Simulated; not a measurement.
# Angle-resolved view of monolayer PrBrO

How far below the vacuum do the levels of monolayer PrBrO lie, and where along the normal do they sit? Spin–orbit coupling is left out of the bands unless a step names it.

Calculated with an electronic-structure code; DFT, LDA+U, plane-wave PAW, default files, scalar-relativistic, in the first sound run; inputs show where later runs differ.

Most raw output is cut from this account.

In doubt: a part-filled 4f shell, where there is one, can sit in one of many states, so energies may not be the lowest and differences between runs may mislead; derivatives with an open 4f shell can jump between states, which bears on forces and vibrations; warnings of the run leave room for a lower electronic state (step 3), so energies may not be the lowest and differences between runs may mislead.

### 1. Starting point

The structure is trigonal, space group R-3m (No. 166). The conventional cell has a = 4.074 Å, b = 4.074 Å, c = 30.750 Å, α = 90.00°, β = 90.00°, γ = 120.00°. Nearest to Pr lie 4 O at 2.40 to 2.43 Å and 3 Br at 3.07 Å. Nearest to Br lie 3 Pr at 3.07 Å. Nearest to O lie 4 Pr at 2.40 to 2.43 Å. Farther neighbours and most contacts between anions are not listed.

### 2. The crystal that the slab is cut from

The crystal itself, as given and without relaxation, is the reference for what the surface changes.

File input.yaml:

```yaml
crystal:
  lattice:
    - [2.0369819709, 1.1760520892, 10.2500446851]
    - [-2.0369819709, 1.1760520892, 10.2500446851]
    - [0.0, -2.3521041784, 10.2500446851]
  atoms:
    - { symbol: Pr, position: [0.784372, 0.784372, 0.784372], spin: 2.0 }
    - { symbol: Pr, position: [0.215628, 0.215628, 0.215628], spin: 2.0 }
    - { symbol: Br, position: [0.613246, 0.613246, 0.613246] }
    - { symbol: Br, position: [0.386754, 0.386754, 0.386754] }
    - { symbol: O, position: [0.862406, 0.862406, 0.862406] }
    - { symbol: O, position: [0.137594, 0.137594, 0.137594] }
magnetization:
  spin_polarized: true
kpoints:
  mp_grid: { grid: [8, 8, 8] }
scf:
  occupations: { method: fermi_dirac, width: 0.02 }
  n_extra_bands: 12
hamiltonian:
  xc: lda
  pseudopotentials: { kind: paw }
  hubbard: [{ species: Pr, l: f, u_eff: 6 }]
output:
  forces: true
  stress: true
  efg: { contact_densities: true }
  dos:
    projected: true
    de: 0.05
    e_range: [-30, 12]
    nscf_kmesh: { grid: [12, 12, 12] }
```

Launch:

```
$ dft run input.yaml --threads 4 --pin off --max-ram 8192MiB --backend cpu --events-out ev --progress --plain --runs-dir out
```

Run time: 2.4 min. Hardware: 4 threads of Arm Neoverse V2, shared host; peak memory 3.6 GiB; 8.9 min of CPU time.

This step gave:

```
free energy                                    : -20011.5588 eV
Fermi energy                                   : 7.061 eV
magnetization                                  : 4 μB
absolute magnetization                         : 4.154 μB
site moments                                   : 1.892, 1.892, -0.01035, -0.01035, -0.02358, -0.02358 μB
symmetry operations                            : 4
pressure                                       : -5.941 GPa
gap on the k-mesh                              : 3.174 eV
zero of energy                                 : valence-band maximum
share of occupied states in no projected shell : 0.0029 of the occupied states in the window
```

The DOS has structure finer than the step of the table below, so its rows give means over 1 eV, whole bins alone (the curve runs from -19.7 to 3.94 eV). Peaks (eV: height): total -16.4: 15.4, -12.8: 24.1, -2.3: 15.8, -0.7: 14.2; Br 4p -1.8: 3.57, -1.2: 6.29, -0.7: 9.68; O 2p -2.3: 7.64, -1.2: 3.93, -0.8: 3.72; Pr 4f -2.2: 4.84, 3.7: 7.91; Br 4s -12.8: 19.9.

* holds the states left over by the projection beside any projected weight of its own. The DOS by E, zero at the valence-band maximum; means over each step; 7 of 10 lines; values in states/eV/cell:

```csv
E (eV),total,Br 4p,O 2p,Pr 4f,Br 4s,Pr 5d,Pr 6s
-19,0,0,0,0,0,0,0
-18,3.15,0.0136,0.0167,0.0139,0.0137,0.192,0.102
-17,2.26,0.00931,0.0451,0.00499,0.0240,0.0732,0.0261
-16,6.58,0.0270,0.126,0.00319,0.0558,0.0555,0.0218
-15,0.669,9.4e-4,0.00393,0.00770,0.0131,0.0501,0.0106
-14,3.33,0.00649,0.00934,0.0184,0.125,0.227,0.0724
-13,4.02,0.00210,0.00262,0.0160,3.25,0.263,0.130
-12,0.00185,0,0,0,0.00136,8.2e-5,3.0e-6
-11,0,0,0,0,0,0,0
-10,0,0,0,0,0,0,0
-9,0,0,0,0,0,0,0
-8,0,0,0,0,0,0,0
-7,0,0,0,0,0,0,0
-6,0,0,0,0,0,0,0
-5,0,0,0,0,0,0,0
-4,0,0,0,0,0,0,0
-3,4.06,0.475,2.06,0.504,0.0221,0.815,0.128
-2,11.6,2.52,4.18,3.06,0.0340,1.41,0.153
-1,10.1,6.04,2.68,0.586,0.0347,0.547,0.0806
0,2.23,1.45,0.546,0.132,0.00172,0.0660,0.00574
1,0,0,0,0,0,0,0
2,0,0,0,0,0,0,0
3,0.591,0.0197,0.0550,0.179,3.7e-4,0.327,0.00250
```

Maxima picked by a test of local sharpness, so broad peaks and shoulders can be missing; peaks within 0.45 eV of a curve's cut are left out. Valence peaks, by row:

```csv
photon energy (eV),binding energy (eV),height (% of the maximum within 13 eV),main shell,its share (%)
21.2,2.236,80.6,O 2p,52.71
21.2,0.736,100,Br 4p,70.74
100,17.79,7.923,O 2s,68.84
100,14.09,9.894,O 2s,75.33
100,12.79,7.663,Br 4s,72.19
100,2.086,100,Pr 4f,69.13
100,0.736,36.15,O 2p,52.15
150,17.79,8.099,O 2s,67.63
150,14.09,10.13,O 2s,73.91
150,12.79,8.478,Br 4s,73.83
150,2.036,100,Pr 4f,80.36
150,0.736,32.8,Pr 4f,40.63
1487,17.74,48.59,Pr 5p,72.47
1487,16.34,97.34,Pr 5p,95.94
1487,14.04,48.7,Pr 5p,55.35
1487,12.79,69.62,Br 4s,80.4
1487,1.986,97.21,Pr 4f,54.56
1487,0.736,100,Br 4p,84.06
5415,17.74,57.74,Pr 5p,86.9
5415,16.34,136.2,Pr 5p,97.66
5415,14.04,54.21,Pr 5p,70.84
5415,12.79,100,Br 4s,84.78
5415,1.886,36.54,Br 4p,66.23
5415,0.736,66.88,Br 4p,92.67
```

The spectra weight each projected shell by its atomic cross section (Dirac–Hartree–Slater) and angular factor, for unpolarised light with the analyser at 54.7° from the beam. Broadening, on top of any smearing of the DOS itself: a Gaussian of 0.35 eV and a Lorentzian of 0.1 eV plus 0.03 times the binding energy (full widths), Fermi edge at 300 K. Curves are cut 10 eV under the photon energy, above any shell that the free atom's threshold puts out of reach, or at the lower edge of the window: 11.2 eV at 21.2 eV, 19.7 eV at 100 eV, 19.7 eV at 150 eV, 19.7 eV at 1486.7 eV and 19.7 eV at 5414.7 eV. Dipole terms alone, which is rough above 3 keV; no background, satellites or final-state effects.

Share of each shell in the spectrum's area (%), by photon energy:

```csv
shell,21.2 eV,100 eV,150 eV,1486.7 eV,5414.7 eV
Pr 5p,0.0,6.7,7.5,42.3,59.9
Pr 5d,11.1,0.4,0.4,4.6,2.5
Pr 4f,3.0,44.4,52.4,11.8,1.4
Br 4s,0.0,2.9,3.4,10.5,15.9
Br 4p,48.3,3.9,5.7,21.6,15.9
O 2s,0.0,10.0,10.4,7.3,3.8
O 2p,37.6,31.6,20.1,1.4,0.2
```

Cross sections used, in Mb an electron:

```csv
shell,21.2 eV,100 eV,150 eV,1486.7 eV,5414.7 eV
Pr 5p,-,0.050,0.031,0.0016,1.1e-4
Pr 5d,2.7,0.0097,0.0057,5.3e-4,1.4e-5
Pr 4f,0.48,0.89,0.57,0.0012,6.7e-6
Br 4s,-,0.072,0.046,0.0013,9.5e-5
Br 4p,3.2,0.032,0.026,8.7e-4,3.2e-5
O 2s,-,0.26,0.15,9.4e-4,2.4e-5
O 2p,2.7,0.29,0.098,6.3e-5,4.6e-7
```

This run is spin-polarised, with a net moment of 4.00 μB a cell.

### 3. Relaxation

System of this step: PrBrO. The cell holds 6 atoms: 2 Br, 2 Pr and 2 O. Cell: a = 4.074 Å, b = 4.074 Å, c = 21.965 Å, α = 90.0°, β = 90.0°, γ = 120.0°. It derives from PrBrO. How the cell was made: sheets cut from a layered crystal; 1 sheet. Regions: L1, 1 atom (1 Br); L2, 1 atom (1 Pr); L3, 1 atom (1 O); in, 2 atoms (1 O and 1 Pr); rest, 1 atom (1 Br). Vacuum lies along c.

Levels and vacuum steps follow bond lengths, so the atoms are relaxed first. A dispersion term is on. Its parameters are those fitted for PBE, a rough choice beside LDA, which binds strongly by itself.

File input.yaml:

```yaml
crystal:
  lattice:
    - [4.073963942, 0.0, 0.0]
    - [-2.036981971, 3.528156268, 0.0]
    - [0.0, 0.0, 21.9646593625]
  atoms:
    - { symbol: Br, position: [0.0, 0.0, 0.658542394] }
    - { symbol: Pr, position: [0.666666667, 0.333333333, 0.568544999], spin: 2.0 }
    - { symbol: O, position: [0.333333333, 0.666666667, 0.540701218] }
    - { symbol: O, position: [0.666666667, 0.333333333, 0.459298782] }
    - { symbol: Pr, position: [0.333333333, 0.666666667, 0.431455001], spin: 2.0 }
    - { symbol: Br, position: [0.0, 0.0, 0.341457606] }
magnetization:
  spin_polarized: true
kpoints:
  mp_grid: { grid: [6, 6, 1] }
scf:
  occupations: { method: fermi_dirac, width: 0.02 }
  n_extra_bands: 8
hamiltonian:
  xc: lda
  pseudopotentials: { kind: paw }
  dispersion: d3bj
  hubbard: [{ species: Pr, l: f, u_eff: 6 }]
output:
  forces: true
  write_potential: true
  volumetric_format: []
relax:
  f_tol: 0.03
  max_steps: 45
```

Elapsed: 16 min, on 4 threads; peak memory 1.3 GiB; 63 min of CPU time.

Relaxation path:

```csv
step,energy less that of the first step (eV),largest force component (eV/Å)
1,0.0000,0.6015
2,-0.1438,0.7636
3,-0.1364,0.8259
4,-0.1883,0.1001
5,-0.1893,0.0337
6,-0.1894,0.0016
7,-0.3995,0.1003
8,-0.3942,0.3033
9,-0.4004,0.0103
10,-0.4004,0.0070
11,-0.4004,0.0041
11,-0.4004,0.0041
```

Relaxation steps 3, 8 were tried and not accepted.

The atoms that moved most (Å):

```csv
atom,dx,dy,dz,length
Br6,-0.003,-0.007,0.202,0.202
Br1,0.007,-0.001,-0.202,0.202
Pr2,0.001,0.001,-0.080,0.080
Pr5,-0.002,0.000,0.080,0.080
O3,-0.001,0.004,-0.042,0.042
O4,-0.003,0.003,0.042,0.042
```

Final coordinates:

```xyz
6
Lattice="4.0740 0.0000 0.0000 -2.0370 3.5282 0.0000 0.0000 0.0000 21.9647" Properties=species:S:1:pos:R:3
Br    0.0074   -0.0013   14.2625
Pr    2.0380    1.1775   12.4077
O    -0.0010    2.3561   11.8340
O     2.0340    1.1790   10.1306
Pr   -0.0018    2.3519    9.5569
Br   -0.0026   -0.0070    7.7022
```

Numbers from this step:

* free energy: -20012.8442 eV
* Fermi energy: 0.1629 eV
* absolute magnetization: 4.107 μB
* site moments: -0.008841, 1.861, -0.009995, 0.009996, -1.861, 0.008841 μB
* symmetry operations: 1
* gap on the k-mesh: 3.350 eV
* ionisation potential, upper face: 7.493 eV
* upper vacuum level less the lowest empty level (Kohn–Sham affinity): 4.143 eV
* ionisation potential, lower face: 7.493 eV

The relaxation ends 67 meV an atom lower, with a largest force component of 0.0041 eV/Å.

(Continued in part 2 of 3.)

[Logs are printed without paths, hosts, clocks, repeated set-up lines and the standing remarks that a program may print on its own settings, such as how far it seeks lower states.]

[Hosts, paths, dates, database ids (printed as entryN), source tags and the programs' standing remarks are cut or masked in the printed files.]

[Maps of the electrostatic potential energy from the program leave out the sawtooth potential of an applied field or a dipole correction, so their vacuum need not be flat; work functions include it.]
